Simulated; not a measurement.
# BN (F-43m) under uniaxial strain along [001], part 2 of 2

Wanted: the shifts of the zone-centre modes of BN (F-43m) with strain.

DFT LDA, scalar-relativistic, plane waves, PAW; PAW set soft_1.

So far, highest optical mode at the zone centre (no LO-TO term) (cm⁻¹): step 5 (modes at rest) 1067.

## 6. Relaxation of a member: uniaxial strain of +4 % along [001]

The cell takes a uniaxial strain of +4 % along [001]. The strained length and the angles are held, while the rest of the cell and the atoms relax.

input.yaml reads:

```yaml
crystal:
  lattice:
    - [0.0, 1.7808413997, 1.8615223274]
    - [1.7808413997, 0.0, 1.8615223274]
    - [1.7808413997, 1.7808413997, 0.0]
  atoms:
    - { symbol: B, position: [0.0, 0.0, 0.0] }
    - { symbol: "N", position: [0.25, 0.25, 0.25] }
  conventional_axes: [[-1, 1, 1], [1, -1, 1], [1, 1, -1]]
kpoints:
  mp_grid: { grid: [12, 12, 12] }
hamiltonian:
  xc: lda
  pseudopotentials: { kind: paw, paw: { folder: soft_1 }, xc_functional: pbe }
scf:
  occupations: { method: fixed }
output:
  forces: true
  stress: true
  eigenvalues: true
relax:
  adjacent_minimum: "off"
  f_tol: 0.001
  max_steps: 60
  cell: { stress_tol: 0.01, fix: [c, angles] }
```

Started as:

```sh
$ dft run input.yaml --threads 4 --pin off --max-ram 10240MiB --backend cpu --events-out ev --progress --plain --runs-dir out
```

Numbers of over 12 decimals in the logs are rounded to 6 here.

Output:

```text
[...]
Crystal: 2 atoms, lattice volume = 11.807 Å³
Basis set: ecut = 420 eV, 247 PW (Γ)
Bands: 8, of which v1, the nominal top of the filled ones, is band 4 counted from 1 (3 counted from 0)
Symmetry: 8 space group operations
[...]
k-points: 163 of 1728 (time reversal used)
[...]
P = ⅓ Tr σ = -10.0252 GPa (-100.252 kbar)
--- Band table (eV; the first three rows and the last of 163) ---
[...]
--- Relaxed structure (4 steps of the walk, 4 accepted, 2 SCFs on fresh bases) ---
[...]
cell:  # Å, volume = 11.7731 Å³
    - [0, 1.778264, 1.8615223274]
    - [1.778264, 0, 1.8615223274]
    - [1.778264, 1.778264, 0]
  atoms:
    - { symbol: B, position: [0, 0, 0] }
    - { symbol: N, position: [0.25, 0.25, 0.250000] }
[key lines of the parts left out:]
SCF converged after 4 iterations
Free energy (F): -526.428454 eV
Fermi energy:    11.131054 eV
```

Elapsed: 4.3 s, on 4 threads of Arm Neoverse V1, shared host; peak memory 0.29 GiB; 16 s of CPU time.

The steps of the relaxation:

```csv
step,energy less that of the first step (eV),largest force component (eV/Å),pressure (GPa),volume (Å³)
1,0.0000,0.0000,-11.07,11.81
2,-0.0002,0.0000,-10.36,11.78
3,-0.0003,0.0000,-10.02,11.77
4*,-0.0001,0.0000,-10.05,11.77
5,-0.0001,0.0000,-10.03,11.77
6*,-0.0001,0.0000,-10.03,11.77
```

Relaxation steps marked * repeat the geometry before them on a plane-wave basis chosen anew for their cell, so energy and pressure can jump there.

Forces are held to the 8 operations that the run works with; a distortion that breaks them can't arise in this run.

```
conventional cell, symmetrised  before  after  change
                         a (Å)   2.518  2.515  -0.1 %
                         b (Å)   2.518  2.515  -0.1 %
                         c (Å)   3.723  3.723  -0.0 %
              volume (Å³/atom)    5.90   5.89  -0.3 %
```

Final coordinates:

```
B N
1.0
     0.00000    1.77826    1.86152
     1.77826    0.00000    1.86152
     1.77826    1.77826    0.00000
B N
1 1
Direct
  0.00000 0.00000 0.00000
  0.25000 0.25000 0.25000
```

This step gave:

```
pressure          : -10.03 GPa
gap on the k-mesh : 3.942 eV
volume per atom   : 5.887 Å³
```

The forces vanish by symmetry.

## 7. Zone-centre modes of the member: uniaxial strain of +4 % along [001]

The zone-centre modes follow for uniaxial strain of +4 % along [001], with the response to a field.

input.yaml, the sections that differ from step 6:

```yaml
crystal:
  lattice:
    - [0.0, 1.7782641572, 1.8615223274]
    - [1.7782641572, 0.0, 1.8615223274]
    - [1.7782641572, 1.7782641572, 0.0]
  atoms:
    - { symbol: B, position: [0.0, 0.0, 0.0] }
    - { symbol: "N", position: [0.25, 0.25, 0.25] }
output:
  eigenvalues: true
phonons:
  method: dfpt
  dielectric: true
  rigid_motions: translations
# kpoints, hamiltonian, scf: as in step 6
# relax: removed
```

Output:

```text
[...]
Crystal: 2 atoms, lattice volume = 11.773 Å³
Basis set: ecut = 420 eV, 247 PW (Γ), exchange–correlation on 36×36×36 points (8 copies of the dense FFT grid, shifted against one another)
Bands: 8, of which v1, the nominal top of the filled ones, is band 4 counted from 1 (3 counted from 0)
Symmetry: 8 space group operations
k-points: 868 of 1728 (irreducible under 1 space group operation, time reversal used)
[...]
SCF iter   1: F=—  HF=-527.162325 eV  |F-HF|=—  |Δ(HF+E_count)|=         —  Δρ=1.44e-1  dr2=1.96e0  ethr=3.10e-3  ⟨swp⟩=3.9  Hψ=39243  notcnv=0  defer=1542
[...]
SCF iter   8: F=-526.428455 eV  HF=-526.428455 eV  |F-HF|=0.00e0  |Δ(HF+E_count)|=  8.64e-12  Δρ=6.05e-8  dr2=2.06e-13  ethr=1.00e-12  ⟨swp⟩=4.0  Hψ=27076  notcnv=0
SCF 1 converged in 8 iterations: F = -526.428455 eV  dr2 = 2.06e-13
[...]
SCF converged after 8 iterations
Free energy (F): -526.428455 eV
[...]
Internal energy: -526.428455 eV  (E = F + TS)
E sigma→0 (E₀):  -526.428455 eV
Fermi energy:    11.131054 eV
[...]
--- Band table (eV; the first three rows and the last of 868) ---
[...]
k mesh reduced under 1 symmetry operation, with k and −k counted as one. Each operation leaves every solved perturbation unchanged. A smaller set is not considered because the run solves the response to a homogeneous field
  ASR residual: 3.120e-6 → 0.000e0 eV/Å²; symmetrization residual: 4.502e-7 eV/Å²
  ASR residual per site (eV/Å²): 3.12e-6 2.39e-6
  Γ frequencies (cm⁻¹): 0.00 0.00 0.00 1008.89 1038.42 1038.42
  ε∞ (high-frequency dielectric tensor):
        4.526954    -0.000000    -0.000000
        0.000000     4.526954     0.000000
       -0.000000     0.000000     4.752932
  ε⁰ (static dielectric tensor: ions relaxed, cell fixed):
        6.709795     0.000000    -0.000000
        0.000000     6.709795    -0.000000
       -0.000000    -0.000000     7.395155
  ε⁰ − ε∞ (ionic part):
        2.182841     0.000000    -0.000000
        0.000000     2.182841    -0.000000
       -0.000000    -0.000000     2.642223
[...]
Born effective charges Z* (e; rows j = field, columns β = displacement):
    site 0:
         1.85366    0.00000   -0.00000
         0.00000    1.85366   -0.00000
        -0.00000   -0.00000    1.98141
    site 1:
        -1.85366   -0.00000    0.00000
        -0.00000   -1.85366    0.00000
         0.00000    0.00000   -1.98141
  Z* charge neutrality: 1.254e-6 e pre-enforcement
[...]
optical modes at Γ without the LO–TO term, one row a degenerate level:
      ω (cm⁻¹)  modes    IR ((D/Å)²/amu)
       1008.89      1            14.8453
       1038.42      2            25.9855
  optical modes at Γ + LO–TO along q̂ = [1.0000, 0.0000, 0.0000]:
      ω (cm⁻¹)  modes    IR ((D/Å)²/amu)
       1008.89      1            14.8453
       1038.42      1            12.9928
       1264.23      1            12.9928
  optical modes at Γ + LO–TO along q̂ = [0.0000, 1.0000, 0.0000]:
      ω (cm⁻¹)  modes    IR ((D/Å)²/amu)
       1008.89      1            14.8453
       1038.42      1            12.9928
       1264.23      1            12.9928
  optical modes at Γ + LO–TO along q̂ = [0.0000, 0.0000, 1.0000]:
      ω (cm⁻¹)  modes    IR ((D/Å)²/amu)
       1038.42      2            25.9855
       1258.45      1            14.8453
```

Elapsed: 17 s, on 4 threads; peak memory 0.56 GiB; 61 s of CPU time.

This step gave:

| Item | Value |
| --- | --- |
| sum-rule residual before enforcement | 3.12e-6 eV/Å² |
| miss of the charge sum rule | 1.25e-6 e |
| point group | -42m |
| highest optical mode at the zone centre (no LO-TO term) | 1038 cm⁻¹ |
| lowest optical zone-centre mode | 1009 cm⁻¹ |
| mean high-frequency dielectric constant | 4.602 |
| largest Born charge (third of the trace) | 1.896 e |
| mean static dielectric constant | 6.938 |
| top of the zone-centre spectrum with the field | 1264 cm⁻¹ |

Without the LO-TO term. Patterns of degenerate modes are one choice out of their space. Modes at Γ, with each element's share of the kinetic energy:

```csv
mode,frequency (cm⁻¹),symmetry,B %,N %
1,0.0,acoustic,44,56
2,0.0,acoustic,44,56
3,0.0,acoustic,44,56
4,1008.9,B2,56,44
5,1038.4,E,56,44
6,1038.4,E,56,44
```

Transverse modes. Lines of the infrared spectrum (strongest = 100):

| position (cm⁻¹) | label | relative intensity |
| --- | --- | --- |
| 1009 | B2 | 57 |
| 1038 | E | 100 |

Without the LO-TO term the lowest optical mode is real, 1009 cm⁻¹, and the highest lies at 1038.4 cm⁻¹.

Between step 5 and this run (strain 4 %) the value for the highest optical mode at the zone centre (no LO-TO term) moves from 1067 cm⁻¹ to 1038 cm⁻¹ (-3 %).

## 8. A member of the series: uniaxial strain of -4 % along [001]

The cell takes a uniaxial strain of -4 % along [001]. The strained length and the angles are held, while the rest of the cell and the atoms relax.

input.yaml, the sections that differ from step 7:

```yaml
crystal:
  lattice:
    - [0.0, 1.8010480375, 1.7183283024]
    - [1.8010480375, 0.0, 1.7183283024]
    - [1.8010480375, 1.8010480375, 0.0]
  atoms:
    - { symbol: B, position: [0.0, 0.0, 0.0] }
    - { symbol: "N", position: [0.25, 0.25, 0.25] }
  conventional_axes: [[-1, 1, 1], [1, -1, 1], [1, 1, -1]]
output:
  forces: true
  stress: true
  eigenvalues: true
relax:
  adjacent_minimum: "off"
  f_tol: 0.001
  max_steps: 60
  cell: { stress_tol: 0.01, fix: [c, angles] }
# kpoints, hamiltonian, scf: as in step 7
# phonons: removed
```

Output:

```text
[...]
Crystal: 2 atoms, lattice volume = 11.148 Å³
Basis set: ecut = 420 eV, 217 PW (Γ)
Bands: 8, of which v1, the nominal top of the filled ones, is band 4 counted from 1 (3 counted from 0)
Symmetry: 8 space group operations
[...]
k-points: 163 of 1728 (time reversal used)
[...]
P = ⅓ Tr σ = 9.8973 GPa (98.973 kbar)
--- Band table (eV; the first three rows and the last of 163) ---
[...]
--- Relaxed structure (4 steps of the walk, 4 accepted, 2 SCFs on fresh bases) ---
[...]
cell:  # Å, volume = 11.1998 Å³
    - [0, 1.805247, 1.7183283024]
    - [1.805247, 0, 1.7183283024]
    - [1.805247, 1.805247, 0]
  atoms:
    - { symbol: B, position: [0, 0, 0] }
    - { symbol: N, position: [0.25, 0.25, 0.25] }
[key lines of the parts left out:]
SCF converged after 4 iterations
Free energy (F): -526.427938 eV
Fermi energy:    12.099891 eV
```

Wall time 4.3 s (4 threads); peak memory 0.28 GiB.

Step by step:

```csv
step,energy less that of the first step (eV),largest force component (eV/Å),pressure (GPa),volume (Å³)
1,0.0000,0.0000,11.96,11.15
2,-0.0002,0.0000,10.72,11.18
3,-0.0001,0.0000,9.90,11.20
4*,-0.0004,0.0000,9.94,11.20
5,-0.0004,0.0000,9.90,11.20
6*,-0.0004,0.0000,9.90,11.20
```

Relaxation steps marked * repeat the geometry before them on a plane-wave basis chosen anew for their cell, so energy and pressure can jump there.

The run keeps the 8 symmetry operations that it works with, so distortions that break them were not tested.

```
conventional cell, symmetrised  before  after  change
                         a (Å)   2.547  2.553  +0.2 %
                         b (Å)   2.547  2.553  +0.2 %
                         c (Å)   3.437  3.437  -0.0 %
              volume (Å³/atom)    5.57   5.60  +0.5 %
```

The relaxed structure:

```xyz
2
Lattice="0.0000 1.8052 1.7183 1.8052 0.0000 1.7183 1.8052 1.8052 0.0000" Properties=species:S:1:pos:R:3 pbc="T T T"
B     0.0000    0.0000    0.0000
N     0.9026    0.9026    0.8592
```

Numbers from this step:

- pressure: 9.897 GPa
- gap on the k-mesh: 3.523 eV
- volume per atom: 5.600 Å³

The forces vanish by symmetry.

The cell grew by 0.5 % in volume.

## 9. Zone-centre modes of the member: uniaxial strain of -4 % along [001]

The zone-centre modes follow for uniaxial strain of -4 % along [001], with the response to a field.

input.yaml, the sections that differ from step 8:

```yaml
crystal:
  lattice:
    - [0.0, 1.8052468058, 1.7183283024]
    - [1.8052468058, 0.0, 1.7183283024]
    - [1.8052468058, 1.8052468058, 0.0]
  atoms:
    - { symbol: B, position: [0.0, 0.0, 0.0] }
    - { symbol: "N", position: [0.25, 0.25, 0.25] }
output:
  eigenvalues: true
phonons:
  method: dfpt
  dielectric: true
  rigid_motions: translations
# kpoints, hamiltonian, scf: as in step 8
# relax: removed
```

Output:

```text
[...]
Crystal: 2 atoms, lattice volume = 11.200 Å³
Basis set: ecut = 420 eV, 217 PW (Γ), exchange–correlation on 36×36×36 points (8 copies of the dense FFT grid, shifted against one another)
Bands: 8, of which v1, the nominal top of the filled ones, is band 4 counted from 1 (3 counted from 0)
Symmetry: 8 space group operations
k-points: 868 of 1728 (irreducible under 1 space group operation, time reversal used)
[...]
optical modes at Γ + LO–TO along q̂ = [1.0000, 0.0000, 0.0000]:
      ω (cm⁻¹)  modes    IR ((D/Å)²/amu)
[...]
optical modes at Γ + LO–TO along q̂ = [0.0000, 1.0000, 0.0000]:
      ω (cm⁻¹)  modes    IR ((D/Å)²/amu)
[...]
1109.83      1            12.0725
       1323.32      1            13.8997
  optical modes at Γ + LO–TO along q̂ = [0.0000, 0.0000, 1.0000]:
      ω (cm⁻¹)  modes    IR ((D/Å)²/amu)
       1086.04      2            27.7994
       1323.77      1            12.0725
[key lines of the parts left out:]
SCF converged after 7 iterations
Free energy (F): -526.427938 eV
Fermi energy:    12.099886 eV
```

Run time: 16 s. Hardware: 4 threads; peak memory 0.54 GiB.

This step gave:

```yaml
sum_rule_residual_before_enforcement: 1.09e-4 eV/Å²
miss_of_the_charge_sum_rule: 2.39e-6 e
highest_optical_mode_at_the_zone_centre_no_lo_to_term: 1110 cm⁻¹
lowest_optical_zone_centre_mode: 1086 cm⁻¹
mean_high_frequency_dielectric_constant: 4.559
largest_born_charge_third_of_the_trace: 1.874 e
mean_static_dielectric_constant: 6.677
top_of_the_zone_centre_spectrum_with_the_field: 1324 cm⁻¹
```

Without the LO-TO term. Patterns of degenerate modes are one choice out of their space. Modes at Γ, with each element's share of the kinetic energy:

```
mode  frequency (cm⁻¹)  symmetry  B %  N %
   1               0.0  acoustic   44   56
   2               0.0  acoustic   44   56
   3               0.0  acoustic   44   56
   4            1086.0         E   56   44
   5            1086.0         E   56   44
   6            1109.8        B2   56   44
```

Transverse modes. Infrared lines, with heights relative to the strongest:

```csv
position (cm⁻¹),label,relative intensity
1086,E,100
1110,B2,43
```

Without the LO-TO term the lowest optical mode is real, 1086 cm⁻¹, and the highest lies at 1109.8 cm⁻¹.

For the highest optical mode at the zone centre (no LO-TO term), step 5 gave 1067 cm⁻¹; this run, with strain -4 %, gives 1110 cm⁻¹ (+4 %).

## 10. All members side by side

The members are set side by side, also those not shown above.

Stress is positive in compression; energies are extrapolated to zero smearing, and E0 is that at rest; the axis is the direction of the strain; the edges not held and the atoms are relaxed in each cell. State of the crystal along the series:

```csv
strain (%),stress along the axis (GPa),free strain along [100] (%),free strain along [010] (%),E - E0 (meV/atom),gap on mesh (eV),ε∞ along the axis,"ε∞ across the axis, mean",ε0 along the axis,"ε0 across the axis, mean","largest Born charge in size, a third of the trace (e)","top mode with the field, highest of q along x, y and z (cm⁻¹)"
-4,29.69,0.856,0.856,21.61,3.523,4.416,4.63,6.282,6.874,1.874,1324
-3,22.36,0.6214,0.6214,12.15,3.739,4.45,4.612,6.382,6.831,1.873,1318
-2,14.96,0.4008,0.4008,5.392,3.955,4.486,4.595,6.492,6.795,1.873,1312
-1,7.5,0.1934,0.1934,1.342,4.173,4.525,4.58,6.613,6.766,1.875,1304
0,-0.007875,0,0,0,4.389,4.566,4.566,6.744,6.744,1.877,1296
1,-7.534,-0.1821,-0.1821,1.348,4.273,4.609,4.554,6.887,6.727,1.881,1289
2,-15.07,-0.3511,-0.3511,5.387,4.159,4.655,4.544,7.043,6.716,1.885,1281
3,-22.59,-0.5075,-0.5075,12.05,4.049,4.703,4.535,7.212,6.71,1.89,1273
4,-30.07,-0.6515,-0.6515,21.36,3.942,4.753,4.527,7.395,6.71,1.896,1264
```

Without the LO-TO term; optical modes are counted from below at rest and tracked from member to member by their patterns, and modes that stay within 0.3 cm⁻¹ of each other stand once; labels, where given, are those at rest; the edges not held and the atoms are relaxed in each cell. Optical modes along the series:

| strain (%) | optical mode 1 T2, singlet (cm⁻¹) | optical mode 2 T2, doublet (cm⁻¹) |
| --- | --- | --- |
| -4 | 1110 | 1086 |
| -3 | 1100 | 1082 |
| -2 | 1090 | 1078 |
| -1 | 1079 | 1073 |
| 0 | 1067 | 1067 |
| 1 | 1054 | 1060 |
| 2 | 1040 | 1054 |
| 3 | 1025 | 1046 |
| 4 | 1009 | 1038 |

Value and slope at zero strain of a cubic (a lower polynomial where under five rows exist) through the rows within 2 % of rest. Slopes at rest:

```
                      mode  frequency (cm⁻¹)  shift per percent of strain (cm⁻¹)  shift per GPa of compressive stress (cm⁻¹)
optical mode 1 T2, singlet              1067                              -12.64                                        1.68
optical mode 2 T2, doublet              1067                               -6.05                                        0.81
```

## 11. Results

```json
{
 "members": "9",
 "highest optical mode at the zone centre (no LO-TO term), at rest": "1067 cm⁻¹",
 "Young’s modulus along [001]": "752 GPa",
 "optical mode 1 T2, singlet, shift per percent": "-12.64 cm⁻¹",
 "optical mode 2 T2, doublet, shift per percent": "-6.05 cm⁻¹"
}
```

**Reading.** The stress changes by 7.52 GPa for each percent, a Young’s modulus of 752 GPa along [001]. For each percent the free edge responds with -0.19 %. The strain lowers the symmetry: the level at 1066.7 cm⁻¹ splits, into 1109.8 and 1086.0 cm⁻¹ at -4 %. The fastest shift in the table of slopes is -12.6 cm⁻¹ for each percent (optical mode 1 T2, singlet), or 1.7 cm⁻¹ for each GPa of compressive stress. For small strain, the measured shift of a line that Raman or infrared light can see, divided by its slope, estimates the stress, if the state of stress is of this kind. For infrared-active modes these slopes hold for the transverse lines; longitudinal ones carry the field and shift otherwise. These are harmonic frequencies at zero temperature: anharmonic shifts, linewidths and thermal expansion are left out. The PAW files were made for PBE; the program adapts parts of them to the functional of the run, but their partial waves stay those of PBE, an approximation that was not tested in this session. Only the zone centre was solved, so an instability at another wavevector cannot show here.

[Logs are printed without paths, hosts, clocks, repeated set-up lines and the standing remarks that a program may print on its own settings, such as how far it seeks lower states.]

[Hosts, paths, dates, database ids (printed as entryN), source tags and the programs' standing remarks are cut or masked in the printed files.]
